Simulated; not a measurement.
In doubt: masses and optical values from hybrid runs of this build are listed as unsure (in some of the runs), which bears on the screening that GW takes from such a start.

System: In2S3 (R-3c).

```
In S
1.0
     3.28050    1.89400    5.85667
    -3.28050    1.89400    5.85667
     0.00000   -3.78800    5.85667
In S
4 6
Direct
  0.35549 0.35549 0.35549
  0.14451 0.14451 0.14451
  0.64451 0.64451 0.64451
  0.85549 0.85549 0.85549
  0.54711 0.95289 0.25000
  0.25000 0.54711 0.95289
  0.95289 0.25000 0.54711
  0.45289 0.04711 0.75000
  0.75000 0.45289 0.04711
  0.04711 0.75000 0.45289
```

Geometry: measured cell, ions relaxed with PBEsol. The runs that relaxed it are not among those shown. PAW set soft_2, made with PBE.

Gaps computed with an electronic-structure code without a self-energy: HSE06 1.56 eV, PBE0 2.20 eV and LDA 0.33 eV.

**Question.** What gap should G0W0 on HSE06 give (4×4×4 mesh, 1098 empty bands, screening to 170 eV, default PAW files)?

About 1.77 eV: on its mesh the run moves the gap from 1.64 eV by +0.20 eV, and the mesh misses the edges by 0.08 eV. Among the scalar-relativistic levels given, HSE06 is nearest (−0.21 eV). Bands and cutoff are finite, so the gap is not at the basis limit. The miss can reach some tenths of an eV and take either sign; the mesh is an error of its own. The many-body steps are scalar-relativistic: spin-orbit coupling is not in them.

Wall times in the study that this comes from, which may hold more runs than are used here (In2S3, 10 atoms, k-mesh 4×4×4, cutoff 420 eV), all on 1 × NVIDIA H100 80GB HBM3 (shared by up to 6 runs) with 3 threads of AMD EPYC 7R13 (Zen 3), shared host:

| run | level | empty bands | screening cutoff | frequencies | wall time |
| --- | --- | --- | --- | --- | --- |
| SCF and bands | HSE06 | – | – | – | 66 s |
| G0W0 | HSE06 | 1098 | 170 eV | contour deformation | 6 min |
| SCF and bands | PBE0 | – | – | – | 61 s |
| SCF and bands | LDA | – | – | – | 7.9 s |

[Paths, hosts, dates, memory and timing lines, banners, echoed tables and standing remarks are left out of the program output.]

[Logs are printed without paths, hosts, clocks, repeated set-up lines and the standing remarks that a program may print on its own settings, such as how far it seeks lower states.]

[Runs of the session that timed out or met a known fault of the program may be left out.]

[Cells called generated may have been cut or substituted from an entry of the Crystallography Open Database or the Materials Project.]

[Hosts, paths, dates, database ids (printed as entryN), source tags and the programs' standing remarks are cut or masked in the printed files.]
